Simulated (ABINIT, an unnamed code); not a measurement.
Planning a run of ABINIT 10.8.3 on FeS2 (Marcasite). The input:

```
acell 3*1.0 Angstrom
rprim 
  4.444600000000 0.000000000000 0.000000000000
  0.000000000000 5.424600000000 0.000000000000
  0.000000000000 0.000000000000 3.386400000000
ntypat 2
znucl 26 16
natom 6
typat 1 1 2 2 2 2
xred 
  0.000000000000 0.000000000000 0.000000000000
  0.500000000000 0.500000000000 0.500000000000
  0.200400000000 0.378700000000 0.000000000000
  0.799600000000 0.621300000000 0.000000000000
  0.700400000000 0.121300000000 0.500000000000
  0.299600000000 0.878700000000 0.500000000000
pp_dirpath "pseudos"
pseudos "Fe.upf, S.upf"
ecut 41
ngkpt 4 4 4
nshiftk 1
shiftk 0.11 0.21 0.31
kptopt 3
chksymbreak 0
istwfk *1
occopt 1
irdwfk 1
optdriver 99
bs_calctype 1
mbpt_sciss -0.160 eV
bs_loband 16
nband 36
bs_exchange_term 1
bs_coulomb_term 21
bs_coupling 0
bs_algorithm 2
bs_freq_mesh 0 7 0.05 eV
zcut 0.15 eV
ecuteps 3
ecutwfn 20.5
inclvkb 2
mdf_epsinf 20.03
irdden 1
bs_haydock_niter 300
bs_haydock_tol -0.02 0
indata_prefix "in"
outdata_prefix "out"
tmpdata_prefix "tmp"
```

```sh
OMP_NUM_THREADS=1 mpirun -n 16 abinit run.abi > log
```

How long will it take on 16 MPI ranks of Arm Neoverse N1, shared host, and how much memory?

It took 7.7 min; on shared hardware allow 3.9 min to 15 min. Peak host memory was 6.3 GiB.

The kernel grows as the square of the matrix size, and full diagonalisation as its cube.

[Paths, hosts, dates, memory and timing lines, banners, echoed tables and standing remarks are left out of the program output.]

[Logs are printed without paths, hosts, clocks, repeated set-up lines and the standing remarks that a program may print on its own settings, such as how far it seeks lower states.]

[Runs of the session that timed out or met a known fault of the program may be left out.]

[Hosts, paths, dates, database ids (printed as entryN), source tags and the programs' standing remarks are cut or masked in the printed files.]

[G0W0 gaps are taken among the corrected bands and points alone; a level outside them can change the order at an edge.]

[Where the unnamed code stands beside ABINIT at settings called matched, ABINIT's density can come from a denser mesh and the files from another edition; pairs whose starting gaps differed by over 0.03 eV were left out, so agreement reads better than it is.]
